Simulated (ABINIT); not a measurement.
# ZrSe2 (P-3m1): changed settings of a GW run in ABINIT, part 2 of 3

What do changed inputs do to GW on ZrSe2 (P-3m1)?

ABINIT 10.8.3; PBE and many-body steps on it, plane waves. Known limits of the many-body steps: not at the basis limit; mesh may overstate the screening; no spin-orbit coupling; coarse k mesh.

So far. Step 4 (No symmetry in the self-energy): Against G0W0 in ABINIT (3×3×2 mesh, 101 bands, screening to 108.8 eV, Godby-Needs plasmon pole), the gap moves by +0.000 eV. Step 5 (Broadening of the poles): Against G0W0 in ABINIT (3×3×2 mesh, 101 bands, screening to 108.8 eV, Godby-Needs plasmon pole), the gap moves by +0.000 eV.

## 6. Scissors in G

Level of this step: G0W0 on PBE, plane waves, norm-conserving pseudopotentials (ABINIT).

Input file run.abi:

```
acell 3*1.0 Angstrom
rprim 
  3.766000190149 -0.000000044124 0.000000000000
  -1.883000056862 3.261451857388 0.000000000000
  0.000000000000 0.000000000000 6.150000000000
ntypat 2
znucl 40 34
natom 3
typat 1 2 2
xred 
  -0.000000000000 -0.000000000000 0.000000000000
  0.666666666667 0.333333333333 0.741954180108
  0.333333333333 0.666666666667 0.258045819892
pp_dirpath "pseudos"
pseudos "Zr.upf, Se.upf"
ecut 48
ngkpt 3 3 2
nshiftk 1
shiftk 0 0 0
kptopt 1
chksymbreak 0
istwfk *1
occopt 1
irdwfk 1
optdriver 4
nband 101
gwcalctyp 0
ecutsigx 48
symsigma 1
nkptgw 2
kptgw 
  0.0000000000 0.0000000000 0.0000000000
  0.3333333333 0.0000000000 0.5000000000
bdgw 
  28 32
  29 32
ecuteps 4
irdscr 1
ppmodel 1
mbpt_sciss 1.0 eV
indata_prefix "in"
outdata_prefix "out"
tmpdata_prefix "tmp"
```

Run with:

```console
OMP_NUM_THREADS=1 mpirun -n 8 abinit run.abi > log
```

Output:

```text
.Version 10.8.3 of ABINIT. v10.8.2 released Aug 2026.

 Symmetries : space group P-3 m 1 (#164); Bravais hP (primitive hexag.)
[... echo of the input left out ...]
== DATASET  1 ==================================================================
-   mpi_nproc: 8, omp_nthreads: 1 (-1 if OMP is not activated)

--- !DatasetInfo
iteration_state: {dtset: 1, }
dimensions: {natom: 3, nkpt: 6, mband: 101, nsppol: 1, nspinor: 1, nspden: 1, mpw: 8104, }
cutoff_energies: {ecut:  48.0, pawecutdg:  -1.0, }
electrons: {nelect:   6.00000000E+01, charge:   0.00000000E+00, occopt:   1.00000000E+00, tsmear:   1.00000000E-02, }

 SIGMA: Calculation of the GW corrections

 Based on a program developped by R.W. Godby, V. Olevano, G. Onida, and L. Reining.
 Incorporated in ABINIT by V. Olevano, G.-M. Rignanese, and M. Torrent.
.Using double precision arithmetic ; gwpc =  8

[... cell and pseudopotentials left out ...]
--------------------------------------------------------------------------------

 ==== K-mesh for the wavefunctions ====
 Number of points in the irreducible wedge :     6
[... list of points left out ...]
 Together with 12 symmetry operations and time-reversal symmetry
 yields    18 points in the full Brillouin Zone.

 ==== Q-mesh for screening function ====
 Number of points in the irreducible wedge :     6
[... list of points left out ...]
 Together with 12 symmetry operations and time-reversal symmetry
 yields    18 points in the full Brillouin Zone.

 vcoul_init : cutoff-mode = AUXILIARY_FUNCTION
 q-points for optical limit:   1
     1)      0.000010    0.000020    0.000030
 setmesh: FFT mesh size selected  =    40x   40x   75
          total number of points  =       120000

 Number of electrons calculated from density =   60.0000; Expected =   60.0000
[...]
max omega for Sigma on real axis  [eV]           0.00
 zcut for avoiding poles [eV]                     0.10
 scissor energy [eV]                              1.00

 EPSILON^-1 parameters (SCR file):
 dimension of the eps^-1 matrix on file            197
 dimension of the eps^-1 matrix used               197
 number of plane-waves for wavefunctions          8101
 number of bands                                   101
 number of q-points in IBZ                           6
 number of frequencies                               2
 number of real frequencies                          1
 number of imag frequencies                          1

 matrix elements of self-energy operator (all in [eV])

 Perturbative Calculation

--- !SelfEnergy_ee
iteration_state: {dtset: 1, }
kpoint     : [   0.000,    0.000,    0.000, ]
spin       : 1
KS_gap     :    1.023
QP_gap     :    1.868
Delta_QP_KS:    0.845
data: !SigmaeeData |
     Band     E0 <VxcDFT>   SigX SigC(E0)      Z dSigC/dE  Sig(E)    E-E0       E
       28   6.240 -14.863 -16.832   2.142   0.796  -0.257 -14.726   0.137   6.377
       29   6.240 -14.863 -16.832   2.142   0.796  -0.257 -14.726   0.137   6.377
       30   6.273 -14.739 -16.460   1.954   0.796  -0.256 -14.553   0.186   6.458
[...]
--- !SelfEnergy_ee
iteration_state: {dtset: 1, }
kpoint     : [   0.333,    0.000,    0.500, ]
spin       : 1
KS_gap     :    1.573
QP_gap     :    2.355
Delta_QP_KS:    0.782
data: !SigmaeeData |
     Band     E0 <VxcDFT>   SigX SigC(E0)      Z dSigC/dE  Sig(E)    E-E0       E
[...]
31   6.748 -13.119  -8.209  -4.131   0.795  -0.258 -12.295   0.824   7.571
       32   8.670 -14.961  -8.756  -5.016   0.780  -0.282 -13.813   1.148   9.817

== END DATASET(S) ==============================================================
================================================================================

 -outvars: echo values of variables after computation  --------
           etotal      0.0000000000E+00
            nband         101
             nkpt           6
          spgroup         164
 [... the other variables as echoed above ...]

 Calculation completed.
```

It took 4.6 s on 8 MPI ranks of AMD EPYC 9R45, shared host; peak memory 1.6 GiB.

Numbers from this step:

| Quantity | Value |
| --- | --- |
| G0W0 gap on the points computed | 1.113 eV |
| starting gap on the mesh | 0.4748 eV |
| k of the valence top | 0, 0, 0 |
| k of the conduction bottom | 0.3333, 0, 0.5 |
| Z at the valence top | 0.796 |
| Z at the conduction bottom | 0.795 |
| least direct G0W0 gap on the computed points | 1.869 eV |

## 7. Exchange cutoff

run.abi, as its differences from that of step 6:

```diff
@@ -27,3 +27,3 @@
 gwcalctyp 0
-ecutsigx 48
+ecutsigx 14.4
 symsigma 1
@@ -39,3 +39,2 @@
 ppmodel 1
-mbpt_sciss 1.0 eV
 indata_prefix "in"
```

Output:

```text
.Version 10.8.3 of ABINIT. v10.8.2 released Aug 2026.

 Symmetries : space group P-3 m 1 (#164); Bravais hP (primitive hexag.)
[... echo of the input left out ...]
== DATASET  1 ==================================================================
-   mpi_nproc: 8, omp_nthreads: 1 (-1 if OMP is not activated)

--- !DatasetInfo
iteration_state: {dtset: 1, }
dimensions: {natom: 3, nkpt: 6, mband: 101, nsppol: 1, nspinor: 1, nspden: 1, mpw: 8104, }
cutoff_energies: {ecut:  48.0, pawecutdg:  -1.0, }
electrons: {nelect:   6.00000000E+01, charge:   0.00000000E+00, occopt:   1.00000000E+00, tsmear:   1.00000000E-02, }

 SIGMA: Calculation of the GW corrections

 Based on a program developped by R.W. Godby, V. Olevano, G. Onida, and L. Reining.
 Incorporated in ABINIT by V. Olevano, G.-M. Rignanese, and M. Torrent.
.Using double precision arithmetic ; gwpc =  8

[... cell and pseudopotentials left out ...]
--------------------------------------------------------------------------------

 ==== K-mesh for the wavefunctions ====
 Number of points in the irreducible wedge :     6
[... list of points left out ...]
 Together with 12 symmetry operations and time-reversal symmetry
 yields    18 points in the full Brillouin Zone.

 ==== Q-mesh for screening function ====
 Number of points in the irreducible wedge :     6
[... list of points left out ...]
 Together with 12 symmetry operations and time-reversal symmetry
 yields    18 points in the full Brillouin Zone.

 vcoul_init : cutoff-mode = AUXILIARY_FUNCTION
 q-points for optical limit:   1
     1)      0.000010    0.000020    0.000030
 setmesh: FFT mesh size selected  =    30x   30x   60
          total number of points  =        54000

 Number of electrons calculated from density =   60.0000; Expected =   60.0000
[...]
number of omega for Sigma on real axis              0
 max omega for Sigma on real axis  [eV]           0.00
 zcut for avoiding poles [eV]                     0.10

 EPSILON^-1 parameters (SCR file):
 dimension of the eps^-1 matrix on file            197
 dimension of the eps^-1 matrix used               197
 number of plane-waves for wavefunctions          8101
 number of bands                                   101
 number of q-points in IBZ                           6
 number of frequencies                               2
 number of real frequencies                          1
 number of imag frequencies                          1

 matrix elements of self-energy operator (all in [eV])

 Perturbative Calculation

--- !SelfEnergy_ee
iteration_state: {dtset: 1, }
kpoint     : [   0.000,    0.000,    0.000, ]
spin       : 1
KS_gap     :    1.023
QP_gap     :    1.266
Delta_QP_KS:    0.243
data: !SigmaeeData |
     Band     E0 <VxcDFT>   SigX SigC(E0)      Z dSigC/dE  Sig(E)    E-E0       E
       28   6.240 -14.863 -16.179   2.078   0.793  -0.261 -14.259   0.604   6.844
       29   6.240 -14.863 -16.179   2.078   0.793  -0.261 -14.259   0.604   6.844
       30   6.273 -14.739 -15.811   1.885   0.793  -0.260 -14.094   0.645   6.917
[...]
--- !SelfEnergy_ee
iteration_state: {dtset: 1, }
kpoint     : [   0.333,    0.000,    0.500, ]
spin       : 1
KS_gap     :    1.573
QP_gap     :    1.947
Delta_QP_KS:    0.374
data: !SigmaeeData |
     Band     E0 <VxcDFT>   SigX SigC(E0)      Z dSigC/dE  Sig(E)    E-E0       E
[...]
31   6.748 -13.119  -8.070  -4.088   0.793  -0.261 -12.357   0.762   7.509
       32   8.670 -14.961  -8.641  -4.986   0.779  -0.283 -13.922   1.039   9.709

== END DATASET(S) ==============================================================
================================================================================

 -outvars: echo values of variables after computation  --------
           etotal      0.0000000000E+00
            nband         101
             nkpt           6
          spgroup         164
 [... the other variables as echoed above ...]

 Calculation completed.
```

The job ended after 4.1 s (8 MPI ranks; peak memory 1.5 GiB).

This step gave:

```yaml
g0w0_gap_on_the_points_computed: 0.5920 eV
starting_gap_on_the_mesh: 0.4748 eV
k_of_the_valence_top: 0, 0, 0
k_of_the_conduction_bottom: 0.3333, 0, 0.5
z_at_the_valence_top: 0.793
z_at_the_conduction_bottom: 0.793
least_direct_g0w0_gap_on_the_computed_points: 1.267 eV
```

## 8. Smaller part of the screening matrix

run.abi, as its differences from that of step 7:

```diff
@@ -27,3 +27,3 @@
 gwcalctyp 0
-ecutsigx 14.4
+ecutsigx 48
 symsigma 1
@@ -36,3 +36,3 @@
   29 32
-ecuteps 4
+ecuteps 1
 irdscr 1
```

Output:

```text
.Version 10.8.3 of ABINIT. v10.8.2 released Aug 2026.

 Symmetries : space group P-3 m 1 (#164); Bravais hP (primitive hexag.)
[... echo of the input left out ...]
== DATASET  1 ==================================================================
-   mpi_nproc: 8, omp_nthreads: 1 (-1 if OMP is not activated)

--- !DatasetInfo
iteration_state: {dtset: 1, }
dimensions: {natom: 3, nkpt: 6, mband: 101, nsppol: 1, nspinor: 1, nspden: 1, mpw: 8104, }
cutoff_energies: {ecut:  48.0, pawecutdg:  -1.0, }
electrons: {nelect:   6.00000000E+01, charge:   0.00000000E+00, occopt:   1.00000000E+00, tsmear:   1.00000000E-02, }

 SIGMA: Calculation of the GW corrections

 Based on a program developped by R.W. Godby, V. Olevano, G. Onida, and L. Reining.
 Incorporated in ABINIT by V. Olevano, G.-M. Rignanese, and M. Torrent.
.Using double precision arithmetic ; gwpc =  8

[... cell and pseudopotentials left out ...]
--------------------------------------------------------------------------------

 ==== K-mesh for the wavefunctions ====
 Number of points in the irreducible wedge :     6
[... list of points left out ...]
 Together with 12 symmetry operations and time-reversal symmetry
 yields    18 points in the full Brillouin Zone.

 ==== Q-mesh for screening function ====
 Number of points in the irreducible wedge :     6
[... list of points left out ...]
 Together with 12 symmetry operations and time-reversal symmetry
 yields    18 points in the full Brillouin Zone.

 vcoul_init : cutoff-mode = AUXILIARY_FUNCTION
 q-points for optical limit:   1
     1)      0.000010    0.000020    0.000030
 setmesh: FFT mesh size selected  =    40x   40x   75
          total number of points  =       120000

 Number of electrons calculated from density =   60.0000; Expected =   60.0000
[...]
number of omega for Sigma on real axis              0
 max omega for Sigma on real axis  [eV]           0.00
 zcut for avoiding poles [eV]                     0.10

 EPSILON^-1 parameters (SCR file):
 dimension of the eps^-1 matrix on file            197
 dimension of the eps^-1 matrix used                23
 number of plane-waves for wavefunctions          8101
 number of bands                                   101
 number of q-points in IBZ                           6
 number of frequencies                               2
 number of real frequencies                          1
 number of imag frequencies                          1

 matrix elements of self-energy operator (all in [eV])

 Perturbative Calculation

--- !SelfEnergy_ee
iteration_state: {dtset: 1, }
kpoint     : [   0.000,    0.000,    0.000, ]
spin       : 1
KS_gap     :    1.023
QP_gap     :    1.776
Delta_QP_KS:    0.753
data: !SigmaeeData |
     Band     E0 <VxcDFT>   SigX SigC(E0)      Z dSigC/dE  Sig(E)    E-E0       E
       28   6.240 -14.863 -16.832   2.353   0.812  -0.231 -14.551   0.312   6.551
       29   6.240 -14.863 -16.832   2.353   0.812  -0.231 -14.551   0.312   6.551
       30   6.273 -14.739 -16.460   2.115   0.812  -0.231 -14.419   0.320   6.593
[...]
--- !SelfEnergy_ee
iteration_state: {dtset: 1, }
kpoint     : [   0.333,    0.000,    0.500, ]
spin       : 1
KS_gap     :    1.573
QP_gap     :    2.191
Delta_QP_KS:    0.618
data: !SigmaeeData |
     Band     E0 <VxcDFT>   SigX SigC(E0)      Z dSigC/dE  Sig(E)    E-E0       E
[...]
31   6.748 -13.119  -8.209  -3.890   0.805  -0.242 -12.298   0.820   7.568
       32   8.670 -14.961  -8.756  -4.657   0.794  -0.259 -13.732   1.229   9.899

== END DATASET(S) ==============================================================
================================================================================

 -outvars: echo values of variables after computation  --------
           etotal      0.0000000000E+00
            nband         101
             nkpt           6
          spgroup         164
 [... the other variables as echoed above ...]

 Calculation completed.
```

It took 3.5 s on 8 MPI ranks; peak memory 1.5 GiB.

This step gave:

| Quantity | Value |
| --- | --- |
| G0W0 gap on the points computed | 0.9750 eV |
| starting gap on the mesh | 0.4748 eV |
| k of the valence top | 0, 0, 0 |
| k of the conduction bottom | 0.3333, 0, 0.5 |
| Z at the valence top | 0.812 |
| Z at the conduction bottom | 0.805 |
| least direct G0W0 gap on the computed points | 1.776 eV |

## 9. Screening cutoff above the file's

run.abi, as its differences from that of step 8:

```diff
@@ -36,3 +36,3 @@
   29 32
-ecuteps 1
+ecuteps 16
 irdscr 1
```

Output:

```text
.Version 10.8.3 of ABINIT. v10.8.2 released Aug 2026.

 Symmetries : space group P-3 m 1 (#164); Bravais hP (primitive hexag.)
[... echo of the input left out ...]
== DATASET  1 ==================================================================
-   mpi_nproc: 8, omp_nthreads: 1 (-1 if OMP is not activated)

--- !DatasetInfo
iteration_state: {dtset: 1, }
dimensions: {natom: 3, nkpt: 6, mband: 101, nsppol: 1, nspinor: 1, nspden: 1, mpw: 8104, }
cutoff_energies: {ecut:  48.0, pawecutdg:  -1.0, }
electrons: {nelect:   6.00000000E+01, charge:   0.00000000E+00, occopt:   1.00000000E+00, tsmear:   1.00000000E-02, }

 SIGMA: Calculation of the GW corrections

 Based on a program developped by R.W. Godby, V. Olevano, G. Onida, and L. Reining.
 Incorporated in ABINIT by V. Olevano, G.-M. Rignanese, and M. Torrent.
.Using double precision arithmetic ; gwpc =  8

[... cell and pseudopotentials left out ...]
--------------------------------------------------------------------------------

 ==== K-mesh for the wavefunctions ====
 Number of points in the irreducible wedge :     6
[... list of points left out ...]
 Together with 12 symmetry operations and time-reversal symmetry
 yields    18 points in the full Brillouin Zone.

 ==== Q-mesh for screening function ====
 Number of points in the irreducible wedge :     6
[... list of points left out ...]
 Together with 12 symmetry operations and time-reversal symmetry
 yields    18 points in the full Brillouin Zone.

 vcoul_init : cutoff-mode = AUXILIARY_FUNCTION
 q-points for optical limit:   1
     1)      0.000010    0.000020    0.000030
 setmesh: FFT mesh size selected  =    40x   40x   75
          total number of points  =       120000

 Number of electrons calculated from density =   60.0000; Expected =   60.0000
[...]
number of omega for Sigma on real axis              0
 max omega for Sigma on real axis  [eV]           0.00
 zcut for avoiding poles [eV]                     0.10

 EPSILON^-1 parameters (SCR file):
 dimension of the eps^-1 matrix on file            197
 dimension of the eps^-1 matrix used               197
 number of plane-waves for wavefunctions          8101
 number of bands                                   101
 number of q-points in IBZ                           6
 number of frequencies                               2
 number of real frequencies                          1
 number of imag frequencies                          1

 matrix elements of self-energy operator (all in [eV])

 Perturbative Calculation

--- !SelfEnergy_ee
iteration_state: {dtset: 1, }
kpoint     : [   0.000,    0.000,    0.000, ]
spin       : 1
KS_gap     :    1.023
QP_gap     :    1.738
Delta_QP_KS:    0.715
data: !SigmaeeData |
     Band     E0 <VxcDFT>   SigX SigC(E0)      Z dSigC/dE  Sig(E)    E-E0       E
       28   6.240 -14.863 -16.832   2.078   0.793  -0.261 -14.777   0.086   6.326
       29   6.240 -14.863 -16.832   2.078   0.793  -0.261 -14.777   0.086   6.326
       30   6.273 -14.739 -16.460   1.885   0.793  -0.260 -14.608   0.131   6.403
[...]
--- !SelfEnergy_ee
iteration_state: {dtset: 1, }
kpoint     : [   0.333,    0.000,    0.500, ]
spin       : 1
KS_gap     :    1.573
QP_gap     :    2.233
Delta_QP_KS:    0.660
data: !SigmaeeData |
     Band     E0 <VxcDFT>   SigX SigC(E0)      Z dSigC/dE  Sig(E)    E-E0       E
[...]
31   6.748 -13.119  -8.209  -4.088   0.793  -0.261 -12.467   0.651   7.399
       32   8.670 -14.961  -8.756  -4.986   0.779  -0.283 -14.011   0.950   9.620

== END DATASET(S) ==============================================================
================================================================================

 -outvars: echo values of variables after computation  --------
           etotal      0.0000000000E+00
            nband         101
             nkpt           6
          spgroup         164
 [... the other variables as echoed above ...]

 Calculation completed.
```

Run time: 4.6 s. Hardware: 8 MPI ranks; peak memory 1.6 GiB; 35 s of CPU time.

The run ended normally, though the input holds a fault or crude settings.

The fault put into this input: screening cutoff above the file's. It printed a gap of 1.00 eV, the value of the sound run: the program fell back on what its files hold, so an unchanged gap is no proof of convergence.

[end of part 2 of 3]

[Paths, hosts, dates, memory and timing lines, banners, echoed tables and standing remarks are left out of the program output.]

[Logs are printed without paths, hosts, clocks, repeated set-up lines and the standing remarks that a program may print on its own settings, such as how far it seeks lower states.]

[Runs of the session that timed out or met a known fault of the program may be left out.]

[Hosts, paths, dates, database ids (printed as entryN), source tags and the programs' standing remarks are cut or masked in the printed files.]

[G0W0 gaps are taken among the corrected bands and points alone; a level outside them can change the order at an edge.]

[Where the unnamed code stands beside ABINIT at settings called matched, ABINIT's density can come from a denser mesh and the files from another edition; pairs whose starting gaps differed by over 0.03 eV were left out, so agreement reads better than it is.]
